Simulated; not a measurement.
# Ca_Si (site 2) in CaMg3Si4O12 (C2), charge −2, part 2 of 2

How does the lattice of CaMg3Si4O12 (C2) respond to Ca_Si (site 2) at charge −2, and which states lie at the filling edge? The model is a cell of 80 host atoms with 1 Si taken out and 1 Ca put in.

Plane-wave PAW DFT, PBEsol; relaxation and single points of a defect supercell at fixed charge in a uniform background.

So far: The structure; Relaxing the atoms, PBEsol.

## (3) Single point

Level of this step: plane-wave PAW DFT, PBEsol; single point of a charged defect supercell on the structure relaxed with PBEsol.

Defect states can disperse in a cell of this size, so the energy is taken again at a 2×2×2 shifted mesh, on the relaxed structure. This run also reports how far each state near the gap is spread.

The sampling is now a 2×2×2 shifted mesh.

File qm2.point/input.yaml:

```yaml
crystal:
  checkpoint: "../qm2.relax.run"
  host: checkpoint
total_charge: -2
basis:
  ecutwfc: 420
  xc_grid: 2
hamiltonian:
  xc: pbesol
kpoints:
  mp_grid: { grid: [2, 2, 2], shift: [0.5, 0.5, 0.5] }
scf:
  occupations: { method: fermi_dirac, width: 0.01 }
  max_iter: 100
output:
  forces: true
  eigenvalues: true
  charged_corrections:
    epsilon: [[2.95, 0.0, 0.03], [0.0, 2.96, 0.0], [0.03, 0.0, 3.03]]
    static_epsilon: [[8.32, 0.0, -0.49], [0.0, 8.02, 0.0], [-0.49, 0.0, 7.21]]
    defect_position: [0.444148, 0.060062, 0.647038]
  eigenstates: { localisation: true }
  populations: true
checkpoint:
  read: "../qm2.relax.run"
  write: "../qm2.point.run"
  compress: false
  write_wavefunctions: false
  write_every: 100000
```

Launch:

```bash
dft run input.yaml --threads 4 --pin off --max-ram 7536MiB --backend cpu --events-out ev --progress --plain --runs-dir out
```

Numbers of over 12 decimals in the logs are rounded to 6 here.

Output:

```text
[...]
crystal.checkpoint: the structure is that of <dir>, a `relax` run, at its step 12: its result, under pbesol at a charge of -2 e; 80 atoms read, 0 with a starting moment; crystal.structure_sha256 for this input is
[...]
Crystal: 80 atoms, lattice volume = 867.851 Å³
Basis set: ecut = 420 eV, 16945 PW (Γ), exchange–correlation on 144×144×180 points (8 copies of the dense FFT grid, shifted against one another)
Bands: 340, of which v1, the nominal top of the filled ones, is band 260 counted from 1 (259 counted from 0)
Symmetry: 1 space group operations
[...]
k-points: 4 of 8 (time reversal used)
[...]
Stability of the state it starts from, as read at its close in the unpolarized treatment: not read negative (Ritz values of 1 − χ₀K, real part plus size of imaginary part, from 1.1 to 1.7, by its mixing steps under no symmetry)
[...]
iter 1 solved again at ethr=3.69e-7 eV; its pass at ethr=3.10e-3 eV (dr2=1.92e-3 eV) is discarded
[...]
SCF iter   5: F=-68248.019834 eV  HF=-68248.019834 eV  |F-HF|=1.49e-8  |Δ(HF+E_count)|=   5.36e-8  Δρ=3.26e-6  dr2=8.31e-8  ethr=1.92e-11  ⟨swp⟩=8.2  Hψ=6137  notcnv=0
SCF 1 converged in 5 iterations: F = -68248.019834 eV  dr2 = 8.31e-8
[...]
SCF converged after 5 iterations
Free energy (F): -68248.019834 eV
[...]
Internal energy: -68248.019834 eV  (E = F + TS)
E sigma→0 (E₀):  -68248.019834 eV
Fermi energy:    9.070728 eV
[...]
--- Forces (eV/Å), atoms counted from 1 ---
  atom   1  Ca    -0.00113618     0.00565512     0.00711021
  atom   2  Ca     0.00473258     0.00400724     0.00283765
  [... 3 atoms left out ...]
  atom   6  Mg    -0.00112042     0.00084542     0.00156663
  [... 7 atoms left out ...]
  atom  14  Mg    -0.00114164    -0.00366372     0.00077027
  [... 7 atoms left out ...]
  atom  22  Ca     0.00400414    -0.00081743     0.00027808
  [... 3 atoms left out ...]
  atom  26  Si     0.00209138    -0.00245424     0.00274349
  [... 11 atoms left out ...]
  atom  38  O     -0.00419834    -0.00337487    -0.00441180
  [... 17 atoms left out ...]
  atom  56  O     -0.00097576    -0.00002426    -0.00402292
  [... 7 atoms left out ...]
  atom  64  O      0.00039654    -0.00374461     0.00236811
  [... 6 atoms left out ...]
  atom  71  O     -0.00170990    -0.00087792     0.00085247
  [... 2 atoms left out ...]
  atom  74  O      0.00305892    -0.00475301    -0.00106951
  [... 6 atoms left out ...]
  max |Σ_I F_I| component: 3.30e-4 eV/Å
[...]
F Makov-Payne    = n/a  (the rows are of the electrons' constant alone; dft place-levels tells what screens the charge)
[...]
--- Band table (eV) ---
[...]
[... further k-points left out ...]
--- Löwdin populations: 80 sites ---
  site symbol       q [e]
     0     Ca      8.2595
     1     Ca      8.2529
  [... 3 atoms left out ...]
     5     Mg      8.4126
  [... 7 atoms left out ...]
    13     Mg      8.3924
  [... 7 atoms left out ...]
    21     Ca      8.2741
  [... 3 atoms left out ...]
    25     Si      2.4501
  [... 11 atoms left out ...]
    37      O      7.3787
  [... 17 atoms left out ...]
    55      O      7.3377
  [... 7 atoms left out ...]
    63      O      7.0121
  [... 6 atoms left out ...]
    70      O      7.0438
  [... 2 atoms left out ...]
    73      O      7.0110
  [... 6 atoms left out ...]
  spilling = 0.012076 (of n_electrons = 520.000000)
```

Elapsed: 75 s, on 4 threads of Intel Xeon Platinum 8175M at 2.50GHz (Skylake/Cascade Lake), shared host; peak memory 5 GiB; 4.6 min of CPU time.

Under PBEsol at a 2×2×2 shifted mesh the largest force component on this structure is 0.01 eV/Å.

States next to the filling edge at the first k-point, on the run's own zero (eigenstates.tsv). The participation number counts the atoms that a state is spread over, of 80; bands count from 0.

| spin | band | energy (eV) | occupation | participation | largest share on | share |
| --- | --- | --- | --- | --- | --- | --- |
| both | 254 | 6.146 | 2.00 | 2.3 | O38 | 0.66 |
| both | 255 | 6.307 | 2.00 | 4.0 | O38 | 0.42 |
| both | 256 | 6.355 | 2.00 | 4.1 | O56 | 0.43 |
| both | 257 | 6.609 | 2.00 | 2.7 | O38 | 0.59 |
| both | 258 | 6.780 | 2.00 | 2.4 | O56 | 0.63 |
| both | 259 | 7.124 | 2.00 | 2.0 | O56 | 0.70 |
| both | 260 | 11.005 | 0.00 | 64.2 | Mg13 | 0.04 |
| both | 261 | 12.268 | 0.00 | 39.0 | Mg14 | 0.08 |
| both | 262 | 12.410 | 0.00 | 23.5 | Mg13 | 0.14 |
| both | 263 | 12.687 | 0.00 | 37.1 | Mg14 | 0.09 |
| both | 264 | 12.724 | 0.00 | 15.5 | Ca3 | 0.19 |

Under PBEsol at the first k-point of a 2×2×2 shifted mesh, the highest filled state is spread over 2 of 80 atoms, and the lowest empty one, 3.88 eV above it, is spread over 64 of 80 atoms.

Löwdin populations of the atoms near the centre, and their excess over far atoms of the same element, which can also hold differences between inequivalent host sites (the log counts sites from 0):

| atom | distance from the centre (Å) | electrons | excess |
| --- | --- | --- | --- |
| Ca22 | 0.39 | 8.274 | 0.027 |
| O74 | 1.87 | 7.011 | 0.051 |
| O38 | 1.95 | 7.379 | 0.419 |
| O56 | 2.07 | 7.338 | 0.378 |
| O71 | 2.49 | 7.044 | 0.084 |
| Si26 | 2.99 | 2.450 | 0.044 |
| Mg14 | 3.20 | 8.392 | -0.007 |
| Ca1 | 3.25 | 8.259 | 0.012 |

From the caveats of place-levels on the PBEsol run of this state at a 2×2×2 shifted mesh, each cut to its opening words:

- charge −2: it parts from the run at its places by a charge that spreads by about 2.2 Å along one vector (1.3 Å or more is wide), by its potential at epsilon [[2.95, 0, [...]
- charge −2: its displacements don't fall off away from the defect: farther atoms stand 0.1 Å off the host's places

## (4) Results

| Quantity | Value |
| --- | --- |
| charge | −2 |
| total moment | none, the run has no spin polarisation |
| energy gained in the first finished relaxation of this state as set up | 16.74 eV, from the randomly displaced start |
| largest displacement from the ideal sites | 0.96 Å |
| neighbours of Ca22 | O 2.04, O 2.06, O 2.17, O 2.18, O 2.96, Si 3.15, Mg 3.20 Å |
| move of Ca22 off its site | 0.39 Å |
| highest filled state at the first k-point | spread over 2 of 80 atoms |
| lowest empty state at the first k-point | 3.88 eV above it, spread over 64 of 80 atoms |

In words: At charge −2 the cell relaxes by 16.74 eV from its start (a figure that depends in part on that start) in its first finished relaxation; after the last one (PBEsol) atoms stand up to 0.96 Å from the ideal sites; at the first k-point the highest filled state is spread over 2 of 80 atoms and the lowest empty one lies 3.88 eV above it. place-levels (PBEsol) holds charge −2 at 0 μB, and puts (−1/−2) at 1.78 eV above the valence top, with a gap of 4.79 eV. The energy fell by 16.738 eV from the randomly displaced start; against the sites as typed, O71 ends farthest off, by 0.96 Å, once the mean shift is taken out. Against a neutral run at the same places, place-levels reads the difference in charge as wide (2.20 Å where it is widest against the cell, wide from 1.25 Å); the carrier so read can be that of either run. Keep in mind: PBEsol makes the gap too small and tends to spread out bound carriers.

[Logs are printed without paths, hosts, clocks, repeated set-up lines and the standing remarks that a program may print on its own settings, such as how far it seeks lower states.]

[Hosts, paths, dates, database ids (printed as entryN), source tags and the programs' standing remarks are cut or masked in the printed files.]

[A defect's name tells the site on which it was built; relaxed atoms can leave that site.]

[For some hosts the program warned that the k-mesh of the response run may be too coarse for force constants and the static dielectric constant; such warnings are not shown here.]
